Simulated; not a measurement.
# Screened interactions in BaMoO3 (Pm-3m)

How strongly is the local Coulomb interaction screened in BaMoO3 (Pm-3m)?

Program: an electronic-structure code. Level of theory: non-magnetic LDA, then constrained RPA, plane waves, PAW. Results are calculated unless marked as measured.

### 1. Starting point

Symmetry: Pm-3m, No. 221, cubic system. Conventional cell: a = 4.048 Å, b = 4.048 Å, c = 4.048 Å, α = 90.00°, β = 90.00°, γ = 90.00°. Ba has 12 O at 2.86 Å nearest. Nearest to Mo lie 6 O at 2.02 Å. Nearest to O lie 2 Mo at 2.02 Å and 4 Ba at 2.86 Å. Farther neighbours and most contacts between anions are not listed.

As a file:

```cif
data_structure
_symmetry_space_group_name_H-M 'P 1'
_symmetry_Int_Tables_number 1
_cell_length_a 4.0484
_cell_length_b 4.0484
_cell_length_c 4.0484
_cell_angle_alpha 90.000
_cell_angle_beta 90.000
_cell_angle_gamma 90.000
_cell_volume 66.35
loop_
_atom_site_label
_atom_site_type_symbol
_atom_site_fract_x
_atom_site_fract_y
_atom_site_fract_z
_atom_site_occupancy
Ba1 Ba 0.50000 0.50000 0.50000 1
Mo2 Mo 0.00000 0.00000 0.00000 1
O3 O 0.00000 0.50000 0.00000 1
O4 O 0.00000 0.00000 0.50000 1
O5 O 0.50000 0.00000 0.00000 1
```

The cell and positions are those that the Materials Project relaxed with its own functionals (PBE, PBE+U or r2SCAN), kept fixed. The program's search for lower electronic states was switched off, so nothing shows that the state found is the lowest. Spin-orbit coupling is left out unless a step names it. The default PAW set here is soft_2. Its files were made with PBE.

### 2. LDA bands and orbital weights

This step: DFT, LDA, plane waves, PAW.

input.yaml reads:

```yaml
crystal:
  lattice:
    - [0.0, -4.04839936, 0.0]
    - [-4.04839936, 0.0, 0.0]
    - [0.0, 0.0, -4.04839936]
  atoms:
    - { symbol: Ba, position: [0.5, 0.5, 0.5] }
    - { symbol: Mo, position: [0.0, 0.0, 0.0] }
    - { symbol: O, position: [0.0, 0.5, 0.0] }
    - { symbol: O, position: [0.0, 0.0, 0.5] }
    - { symbol: O, position: [0.5, 0.0, 0.0] }
kpoints:
  mp_grid: { grid: [6, 6, 6] }
  band_path:
    path:
      - [[0.0, 0.0, 0.0], [0.0, 0.5, 0.0], [0.5, 0.5, 0.0], [0.0, 0.0, 0.0], [0.5, 0.5, 0.5], [0.0, 0.5, 0.0]]
      - [[0.5, 0.5, 0.5], [0.5, 0.5, 0.0]]
    npoints: 10
hamiltonian:
  xc: lda
scf:
  occupations: { method: gaussian, width: 0.08 }
  n_extra_bands: 19
  max_iter: 150
  lower_state_search: "off"
output:
  eigenvalues: true
  fatbands: true
  write_density: true
  write_potential: true
  elf: true
  volumetric_format: npy
```

Run with:

```console
$ dft run input.yaml --threads 4 --pin off --max-ram 14745MiB --backend cpu --events-out ev --progress --plain --runs-dir out
```

Numbers of over 12 decimals in the logs are rounded to 6 here.

Log:

```text
scf.n_extra_bands = 19 over 21 filled bands (N_el = 42.0): the run solves 40 bands
Engine: dft, aarch64-unknown-linux-gnu
Pseudopotentials: kind: paw
Pseudopotential: Ba, paw, valence charge 10, recommended cutoff 420 eV (normal), Ba.paw
Pseudopotential: Mo, paw, valence charge 14, recommended cutoff 420 eV (normal), Mo.paw
Pseudopotential: O, paw, valence charge 6, recommended cutoff 420 eV (normal), O.paw
Functional definition: SPW92
  exchange = slater_x
  correlation = pw_c
Crystal: 5 atoms, lattice volume = 66.351 Å³
Basis set: ecut = 420 eV, 1309 PW (Γ)
Bands: 40, of which v1, the nominal top of the filled ones, is band 21 counted from 1 (20 counted from 0)
Symmetry: 48 space group operations
Space group: Pm-3m (ITA 221), of the structure as read, at distance tolerance 4.0e-5 Å
k-points: 20 of 216
Non-local potential: Ba, projectors of the file, l = 0: 3, l = 1: 2, l = 2: 2, l = 3: 2
Non-local potential: Mo, projectors of the file, l = 0: 3, l = 1: 2, l = 2: 2, l = 3: 1
Non-local potential: O, projectors of the file, l = 0: 2, l = 1: 2, l = 2: 1
PAW form: soft (Blöchl's): semilocal exchange-correlation on the pseudo side does not see the compensation charge
PAW frozen core: Ba, regenerated for the run's functional, and the local potential with it (the file was generated under x = pbe(κ = 0.804, μ = 0.219515), c = pbe(β = 0.066725))
PAW frozen core: Mo, regenerated for the run's functional, and the local potential with it (the file was generated under x = pbe(κ = 0.804, μ = 0.219515), c = pbe(β = 0.066725))
PAW frozen core: O, regenerated for the run's functional, and the local potential with it (the file was generated under x = pbe(κ = 0.804, μ = 0.219515), c = pbe(β = 0.066725))
PAW one-centre angular grid: Ba, 194 points (default); XC on 64 Gauss nodes
PAW one-centre angular grid: Mo, 590 points (default); XC on 64 Gauss nodes
PAW one-centre angular grid: O, 110 points (default); XC on 64 Gauss nodes
Initial density: superposition of atomic densities (neutral atoms: chi_scale 0, normalization atom), corrected by the library's trained network
Initial wavefunctions: pseudopotential atomic-orbital guess
Functional: x = slater, c = lda
SCF iter   1: F=—  HF=-12293.453866 eV  |F-HF|=—  |Δ(HF+E_count)|=         —  Δρ=1.45e-2  dr2=1.20e-1  ethr=1.77e-3  ⟨swp⟩=6.2  Hψ=3981  notcnv=0  defer=158
preconditioner: auto → Kerker (q_TF=auto, 2.528 Å⁻¹)  [metal: Δε(μ)=0.038 eV  Ē_g=15.499 eV  σ=0.080 eV  W_gap=0.25  n_scr=18 (ndim 8)  ℏωp=25.8 eV  f_vac=0.000  D(μ)=4.92/eV (n_scr^D=56)]
SCF iter   2: F=—  HF=-12293.430863 eV  |F-HF|=—  |Δ(HF+E_count)|=   2.30e-2  Δρ=7.33e-3  dr2=3.56e-2  ethr=2.85e-4  ⟨swp⟩=1.4  Hψ=980  notcnv=0  defer=211
SCF iter   3: F=—  HF=-12293.422208 eV  |F-HF|=—  |Δ(HF+E_count)|=   8.65e-3  Δρ=1.30e-3  dr2=7.01e-4  ethr=8.48e-5  ⟨swp⟩=2.0  Hψ=843  notcnv=0  defer=211
SCF iter   4: F=—  HF=-12293.422011 eV  |F-HF|=—  |Δ(HF+E_count)|=   1.97e-4  Δρ=5.33e-4  dr2=2.67e-4  ethr=1.67e-6  ⟨swp⟩=2.0  Hψ=945  notcnv=0  defer=211
SCF iter   5: F=—  HF=-12293.421936 eV  |F-HF|=—  |Δ(HF+E_count)|=   7.53e-5  Δρ=1.28e-4  dr2=2.99e-5  ethr=6.36e-7  ⟨swp⟩=2.0  Hψ=735  notcnv=0  defer=211
SCF iter   6: F=—  HF=-12293.421925 eV  |F-HF|=—  |Δ(HF+E_count)|=   1.12e-5  Δρ=2.33e-5  dr2=4.74e-7  ethr=7.13e-8  ⟨swp⟩=1.9  Hψ=796  notcnv=0  defer=215
SCF iter   7: F=-12293.421925 eV  HF=-12293.421925 eV  |F-HF|=2.76e-9  |Δ(HF+E_count)|=   1.53e-7  Δρ=4.07e-6  dr2=1.26e-8  ethr=2.38e-10  ⟨swp⟩=11.2  Hψ=4388  notcnv=0
SCF 1 converged in 7 iterations: F = -12293.421925 eV  dr2 = 1.26e-8
  greatest PAW one-centre occupation: 0.999 electrons in one spin orbital (limit 2), on the Mo atom at site 1 (counted from 0), in its partial waves of l = 0
NSCF: frozen V_eff on 62 k-points
SCF converged after 7 iterations
Free energy (F): -12293.421925 eV
Harris-Foulkes:  -12293.421925 eV  (|F-HF|=2.76e-9)
Internal energy: -12293.407500 eV  (E = F + TS)
E sigma→0 (E₀):  -12293.414712 eV
Entropy (-TS):   -0.014425 eV (-2.885 meV/atom)
Fermi energy:    13.943829 eV
--- Per-component energies (eV) ---
  E_band       = -111.399373
  E_kinetic    = 1131.754184
  E_local      = -2354.125819  (includes V_loc(G=0)·N_el)
  E_nonlocal   = 355.956989
  E_hartree    = 847.479127
  E_xc         = -567.743584
  E_vxc        = -645.404069  (∫ρ·V_xc dr)
  E_paw        = -8587.172117  (= ΣΔE_a)
  E_vpaw       = -294.545581  (= ΣTr[D̂ρ^β])
  E_aug_tail   = 0.007550  (compensation charges beyond the density's cutoff)
  E_ewald      = -3120.609927
  E_core_change = 1.046096  (= ΣΔE_core)
  E_smearing   = -0.014425  (= −TS)
  E_closure    = -0.000000  (closes the sum)
  Σ components = -12293.421925   (vs F -12293.421925, Δ=0.00e0)
--- Band table (eV; the first three rows and the last of 20) ---
  k-point 0: bands = [... 17 lower, 10.3456, 10.3456, 10.3456, 11.9419, 11.9419, 11.9419, 15.3754, 15.3754, ... 15 higher]
  k-point 1: bands = [... 17 lower, 9.7128, 10.1538, 10.1538, 11.9812, 12.6901, 12.6901, 15.3785, 16.2215, ... 15 higher]
  k-point 2: bands = [... 17 lower, 8.9880, 9.9387, 9.9387, 12.0629, 13.8813, 13.8813, 15.3830, 17.1829, ... 15 higher]
  k-point 19: bands = [... 17 lower, 10.6151, 10.6151, 10.6151, 15.5015, 15.5015, 15.5015, 17.3221, 17.3221, ... 15 higher]
```

Wall time 4.5 s (4 threads of Arm Neoverse N1, shared host); peak memory 0.38 GiB; 17 s of CPU time.

In the SCF lines HF is the Harris–Foulkes energy and dr2 the Hartree energy of the density residual, in eV; the loop may stop once dr2 is under the threshold and the program's other checks hold. Hψ counts applications of the Hamiltonian.

Electronic bands along the path, in eV, zero at the Fermi level:

```csv
point,band 18,band 19,band 20,band 21,band 22,band 23,band 24,band 25
Γ,-3.60,-3.60,-3.60,-2.00,-2.00,-2.00,1.43,1.43
halfway,-4.64,-3.91,-3.91,-1.92,-0.64,-0.64,1.44,2.75
X,-5.16,-4.08,-4.08,-1.84,0.50,0.50,1.44,3.77
halfway,-4.63,-4.48,-3.82,-0.56,0.52,0.73,2.32,4.32
M,-4.18,-4.18,-3.38,0.54,0.54,1.25,2.49,4.59
halfway,-4.41,-4.35,-3.83,-0.70,-0.50,-0.12,2.19,3.45
Γ,-3.60,-3.60,-3.60,-2.00,-2.00,-2.00,1.43,1.43
halfway,-4.07,-4.07,-3.92,0.02,0.04,0.04,4.04,4.04
R,-3.33,-3.33,-3.33,1.56,1.56,1.56,3.38,3.38
halfway,-4.24,-3.89,-3.83,0.17,0.84,0.87,4.00,4.79
X,-5.16,-4.08,-4.08,-1.84,0.50,0.50,1.44,3.77
jump to R,-3.33,-3.33,-3.33,1.56,1.56,1.56,3.38,3.38
halfway,-3.83,-3.83,-3.35,0.98,0.98,1.40,3.61,4.74
M,-4.18,-4.18,-3.38,0.54,0.54,1.25,2.49,4.59
```

Of the projections kept (Mo 4d, O 2p), the largest for each band there; the rest of the weight can lie on other orbitals:

```csv
point,band 18,band 19,band 20,band 21,band 22,band 23,band 24,band 25
Γ,O 2p 0.96,O 2p 0.96,O 2p 0.96,Mo 4d 0.98,Mo 4d 0.98,Mo 4d 0.98,Mo 4d 0.77,Mo 4d 0.77
X,O 2p 0.92,O 2p 0.97,O 2p 0.97,Mo 4d 0.99,Mo 4d 0.67,Mo 4d 0.67,Mo 4d 0.78,O 2p 0.08
M,O 2p 0.92,O 2p 0.92,O 2p 0.99,Mo 4d 0.68,Mo 4d 0.68,Mo 4d 0.60,Mo 4d 0.66,O 2p 0.11
Γ,O 2p 0.96,O 2p 0.96,O 2p 0.96,Mo 4d 0.98,Mo 4d 0.98,Mo 4d 0.98,Mo 4d 0.77,Mo 4d 0.77
R,O 2p 0.99,O 2p 0.99,O 2p 0.99,Mo 4d 0.61,Mo 4d 0.61,Mo 4d 0.61,-,-
X,O 2p 0.92,O 2p 0.97,O 2p 0.97,Mo 4d 0.99,Mo 4d 0.67,Mo 4d 0.67,Mo 4d 0.78,O 2p 0.08
```

ELF in the ac plane at fractional y = 0.000, with atoms of Mo and O within 0.2 Å of it. It is the smooth field of the valence electrons, not physical close to the nuclei.

Values, 14 rows by 14 columns, each cell a mean:
```
0.54 0.69 0.59 0.24 0.49 0.78 0.65 0.55 0.74 0.76 0.29 0.32 0.70 0.65
0.68 0.70 0.49 0.20 0.41 0.74 0.80 0.79 0.80 0.68 0.25 0.26 0.63 0.70
0.33 0.31 0.21 0.14 0.24 0.49 0.70 0.73 0.64 0.42 0.16 0.15 0.26 0.32
0.31 0.29 0.22 0.14 0.12 0.21 0.38 0.43 0.32 0.17 0.11 0.16 0.25 0.29
0.77 0.75 0.60 0.35 0.10 0.05 0.07 0.08 0.06 0.06 0.17 0.42 0.68 0.76
0.67 0.77 0.77 0.57 0.17 0.05 0.02 0.02 0.03 0.06 0.32 0.64 0.80 0.74
0.33 0.64 0.81 0.67 0.25 0.06 0.01 0.01 0.02 0.08 0.43 0.73 0.79 0.55
0.51 0.71 0.80 0.63 0.22 0.05 0.02 0.01 0.02 0.07 0.38 0.70 0.80 0.65
0.78 0.78 0.67 0.42 0.11 0.05 0.05 0.06 0.05 0.05 0.21 0.49 0.74 0.78
0.51 0.47 0.35 0.20 0.09 0.11 0.22 0.25 0.17 0.10 0.12 0.24 0.41 0.49
0.24 0.23 0.17 0.13 0.20 0.42 0.63 0.67 0.57 0.35 0.14 0.14 0.20 0.24
0.59 0.58 0.38 0.17 0.35 0.67 0.80 0.81 0.77 0.60 0.22 0.21 0.49 0.59
0.61 0.72 0.58 0.23 0.47 0.78 0.71 0.64 0.77 0.75 0.29 0.31 0.70 0.69
0.36 0.61 0.59 0.24 0.51 0.78 0.51 0.33 0.67 0.77 0.31 0.33 0.68 0.54
```
Columns run along a (4.0 Å), rows up along c (4.0 Å). Atoms in or near the plane, at fractional coordinates: Mo at (0.00, 0.00), O at (0.00, 0.50), O at (0.50, 0.00).

Valence density in the ac plane at fractional y = 0.000, with atoms of Mo and O within 0.2 Å of it. It is the smooth field of the valence electrons, not physical close to the nuclei.

Ten even steps from '0' (0.0 e/Å³) to '9' (7.2 e/Å³), each cell a mean:
```
87311268520158
65200133210035
11000000000001
10000000000000
21000000000012
64100000000025
97200000000038
85100000000036
32000000000012
11000000000001
11000000000001
43100012100023
87311257410157
88411389621168
```
Columns run along a (4.0 Å), rows up along c (4.0 Å). Atoms in or near the plane, at fractional coordinates: Mo at (0.00, 0.00), O at (0.00, 0.50), O at (0.50, 0.00).

### 3. Constrained RPA: Mo t2g, bands v1 to c2, 6×6×6 mesh, medium accuracy

Constrained RPA screens the interaction with every transition except those inside the target bands, which a later many-body model would treat itself.

This step: constrained RPA on LDA, plane waves, PAW.

input.yaml, the sections that differ from step 2:

```yaml
kpoints:
  mp_grid: { grid: [6, 6, 6] }
output:
  crpa:
    kmesh: [6, 6, 6]
    target_bands: [v1, c2]
    projections: [{ species: Mo, l: d, shell: 4, orbitals: [dxz, dyz, dxy] }]
  local_orbitals:
    kmesh: [6, 6, 6]
    orbitals: [{ species: Mo, l: d, shell: 4, orbitals: [dxz, dyz, dxy] }]
    window: { bands: [v1, c2] }
    seedname: lo
# crystal, hamiltonian, scf: as in step 2
```

Log:

```text
[...]
Crystal: 5 atoms, lattice volume = 66.351 Å³
Basis set: ecut = 420 eV, 1309 PW (Γ)
Bands: 40, of which v1, the nominal top of the filled ones, is band 21 counted from 1 (20 counted from 0)
[... 1 set-up line as in the run before ...]
[...]
k-points: 20 of 216
[...]
SCF iter   1: F=—  HF=-12293.453864 eV  |F-HF|=—  |Δ(HF+E_count)|=         —  Δρ=1.45e-2  dr2=1.20e-1  ethr=1.77e-3  ⟨swp⟩=6.2  Hψ=3981  notcnv=0  defer=158
[...]
SCF iter   7: F=-12293.421925 eV  HF=-12293.421925 eV  |F-HF|=2.76e-9  |Δ(HF+E_count)|=   1.52e-7  Δρ=4.08e-6  dr2=1.26e-8  ethr=2.38e-10  ⟨swp⟩=11.2  Hψ=4353  notcnv=0
SCF 1 converged in 7 iterations: F = -12293.421925 eV  dr2 = 1.26e-8
[...]
NSCF: frozen V_eff on 23 k-points
[...]
cRPA screening: q 1/216
cRPA screening: q 2/216
cRPA screening: q 8/216 (q-point 3)
cRPA screening: q 14/216 (q-point 4)
cRPA screening: q 17/216 (q-point 8)
cRPA screening: q 29/216 (q-point 9)
cRPA screening: q 53/216 (q-point 10)
cRPA screening: q 65/216 (q-point 15)
cRPA screening: q 77/216 (q-point 16)
cRPA screening: q 89/216 (q-point 22)
cRPA screening: q 92/216 (q-point 44)
cRPA screening: q 100/216 (q-point 45)
cRPA screening: q 124/216 (q-point 46)
cRPA screening: q 136/216 (q-point 51)
cRPA screening: q 160/216 (q-point 52)
cRPA screening: q 184/216 (q-point 58)
cRPA screening: q 190/216 (q-point 87)
cRPA screening: q 198/216 (q-point 88)
cRPA screening: q 210/216 (q-point 94)
cRPA screening: q 216/216 (q-point 130)
SCF converged after 7 iterations
Free energy (F): -12293.421925 eV
[...]
Internal energy: -12293.407500 eV  (E = F + TS)
E sigma→0 (E₀):  -12293.414712 eV
Entropy (-TS):   -0.014425 eV (-2.885 meV/atom)
Fermi energy:    13.943829 eV
[...]
--- Band table (eV; the first three rows and the last of 20) ---
  k-point 0: bands = [... 17 lower, 10.3456, 10.3456, 10.3456, 11.9419, 11.9419, 11.9419, 15.3754, 15.3754, ... 15 higher]
  k-point 1: bands = [... 17 lower, 9.7128, 10.1538, 10.1538, 11.9812, 12.6901, 12.6901, 15.3785, 16.2215, ... 15 higher]
  k-point 2: bands = [... 17 lower, 8.9880, 9.9387, 9.9387, 12.0629, 13.8813, 13.8813, 15.3830, 17.1829, ... 15 higher]
  k-point 19: bands = [... 17 lower, 10.6151, 10.6151, 10.6151, 15.5015, 15.5015, 15.5015, 17.3221, 17.3221, ... 15 higher]
--- cRPA (band scheme, projected local orbitals): target bands 21..23 (1-based), 3 Wannier function(s), 6×6×6 mesh, 46 bands' worth read of 51 solved, ecut_chi 136.0 eV, v(q+G=0) probe_charge, pair densities all_electron ---
  bands read: the sum over 46 bands ends inside a degenerate multiplet in 7 slots, whose members it reads at an even weight; the widest, k=129: bands 46 to 48 (counted from 1) at 1/3 each
  χ-basis size per q: N_G = 230..280
  window electrons = 2.0000, filled by tetrahedron_uncorrected; constrained ε̄⁻¹(q = 0, 0) head = 0.193309; min gauge Gram eig = 0.6034
  Kanamori averages over each shell's own Wannier functions (sites counted from 0, functions from 1):
    Site 1, 4D, 3 of 5 d orbitals (Wannier functions 1, 2, 3; wannier90's mr 2, 3, 5):
      screened: U = 2.8356 eV, U' = 2.2409 eV, J = 0.2841 eV
      screened, to within: U = 4.0e-3 eV, U' = 4.0e-3 eV, J = 4.6e-4 eV
      bare: V = 11.4675 eV, V' = 10.5728 eV, J = 0.3981 eV
  Hermiticity witness max|P − P†| over intra, direct and exchange elements: 1.78e-15 eV (screened), 5.38e-24 eV (bare)
  Reality witness max|Im| over intra, direct and exchange elements: 7.38e-20 eV (screened), 3.58e-19 eV (bare)
```

Wall time 5.8 min (4 threads); peak memory 0.79 GiB; 22 min of CPU time.

This step gave:

| Item | Value |
| --- | --- |
| U | 2.836 eV |
| U prime (inter-orbital) | 2.241 eV |
| J | 0.2841 eV |
| bare V | 11.47 eV |
| bare J | 0.3981 eV |
| stated bound on U | 0.003905 eV |
| U over bare V | 0.2473 |
| electrons in the window | 2.000 |
| head of the constrained inverse dielectric matrix | 0.1933 |
| least eigenvalue of the projection's overlap | 0.6034 |
| target functions | 3 |
| bands in the sums | 46 |
| r.m.s. miss of the model bands | 0.003317 eV |
| width of the target bands | 3.560 eV |
| weight of the projected orbitals in the window | 0.7225 |

On the Mo t2g shell, screening brings the on-site interaction from 11.5 eV down to U = 2.84 eV.

Kanamori averages over each shell's functions. Crpa shells, by row:

```csv
site,element,shell,orbitals,U (eV),U' (eV),J (eV),bare V (eV),bare V' (eV),bare J (eV),bound on U (eV)
2,Mo,4D,3,2.836,2.241,0.2841,11.47,10.57,0.3981,0.003905
```

Density-density elements U_iijj, eV. U matrix, by row:

```csv
orbital,Mo2 dxz,Mo2 dyz,Mo2 dxy
Mo2 dxz,2.836,2.241,2.241
Mo2 dyz,2.241,2.836,2.241
Mo2 dxy,2.241,2.241,2.836
```

Exchange elements U_ijji, eV. J matrix, by row:

```csv
orbital,Mo2 dxz,Mo2 dyz,Mo2 dxy
Mo2 dxz,-,0.284,0.284
Mo2 dyz,0.284,-,0.284
Mo2 dxy,0.284,0.284,-
```

Projected local orbitals of the target window. The electronic bands at the labelled points (eV, zero at the Fermi level; # counts the bands kept):

```csv
point,#1,#2,#3
Γ,-2.00,-2.00,-2.00
halfway,-1.92,-0.63,-0.63
X,-1.84,0.50,0.50
halfway,-0.55,0.52,0.73
M,0.54,0.54,1.25
halfway,-0.70,-0.49,-0.13
Γ,-2.00,-2.00,-2.00
halfway,0.02,0.03,0.03
R,1.56,1.56,1.56
halfway,0.16,0.84,0.87
X,-1.84,0.50,0.50
jump to R,1.56,1.56,1.56
halfway,0.98,0.98,1.40
M,0.54,0.54,1.25
```

The same for Kohn-Sham, solved directly:

```csv
point,#1,#2,#3
Γ,-2.00,-2.00,-2.00
X,-1.84,0.50,0.50
M,0.54,0.54,1.25
Γ,-2.00,-2.00,-2.00
R,1.56,1.56,1.56
X,-1.84,0.50,0.50
R,1.56,1.56,1.56
M,0.54,0.54,1.25
```

The first set of electronic bands as a text plot (rows in eV):

```
    1.5 |                                    ****         ***
    1.3 |                                   *    *         * ***
    1.2 |             ***                   *     *         *   *
    1.0 |            *   *                        **         *
    0.9 |           *                      *        *
    0.7 |                 *                          *        *
    0.6 |         ******                           *  **       **
    0.4 |      *****    *                **             **
    0.3 |             *  * **
    0.1 |            *    *                         *
    0.0 |     *           *             *
   -0.1 |           *      ***
   -0.3 |    *             **                        *
   -0.4 |                    *         *
   -0.6 |   *                 *        *
   -0.7 |                    *
   -0.9 |          *          *      **               *
   -1.0 |                     **     **
   -1.2 |
   -1.3 |  *      *            *                       *
   -1.5 |                      **   *
   -1.6 | *                     *                       *
   -1.8 |      ***              ** *                     *
   -1.9 |******                  ***
         Γ      X      M          Γ            R        X|R     M
```

Onsite levels, by row:

```csv
orbital,level less Fermi level (eV)
Mo2 dxz,0.1047
Mo2 dyz,0.1047
Mo2 dxy,0.1047
```

Largest distinct elements between sites. Hoppings, by row:

```csv
from,to,cell,distance (Å),t (eV)
Mo2 dxy,Mo2 dxy,0 -1 0,4.048,-0.3858
Mo2 dxy,Mo2 dxy,-1 1 0,5.725,-0.0955
Mo2 dxy,Mo2 dxy,0 0 -1,4.048,-0.0471
Mo2 dyz,Mo2 dyz,2 0 0,8.097,0.0138
Mo2 dyz,Mo2 dyz,-1 0 2,9.052,-0.0119
Mo2 dyz,Mo2 dxz,1 -1 1,7.012,-0.0079
Mo2 dyz,Mo2 dyz,-1 1 0,5.725,0.0071
Mo2 dxz,Mo2 dxz,0 2 -2,11.45,-0.007
Mo2 dxz,Mo2 dyz,-1 1 0,5.725,-0.0061
Mo2 dxy,Mo2 dxy,-1 -1 1,7.012,-0.0058
Mo2 dyz,Mo2 dyz,2 -1 0,9.052,0.0048
Mo2 dyz,Mo2 dyz,0 0 3,12.14,-0.003
```

### 4. Results

```yaml
mo_t2g: U 2.84 eV, U′ 2.24 eV, J 0.28 eV, bare V 11.5 eV
method: constrained RPA on non-magnetic LDA, 6×6×6 mesh, static; search for lower states off
```

What this shows: For Mo t2g, screening cuts the on-site interaction from 11.47 eV to 2.84 eV (25 %), while J goes only from 0.40 eV to 0.28 eV: the monopole is screened far more than the multipoles. U − 2J differs from U′ by +0.03 eV, so the Kanamori relation holds well. U is 0.80 times the width of the target bands. The parent state is non-magnetic and the interaction static (zero frequency); U depends on the window and the orbitals, so it belongs to this model alone. The bands cross the Fermi level under this constraint, which need not be the crystal's state: magnetic order, correlation or a lattice distortion may open a gap.

[Paths, hosts, dates, memory and timing lines, banners, echoed tables and standing remarks are left out of the program output.]

[Logs are printed without paths, hosts, clocks, repeated set-up lines and the standing remarks that a program may print on its own settings, such as how far it seeks lower states.]

[Runs of the session that timed out or met a known fault of the program may be left out.]

[Hosts, paths, dates, database ids (printed as entryN), source tags and the programs' standing remarks are cut or masked in the printed files.]
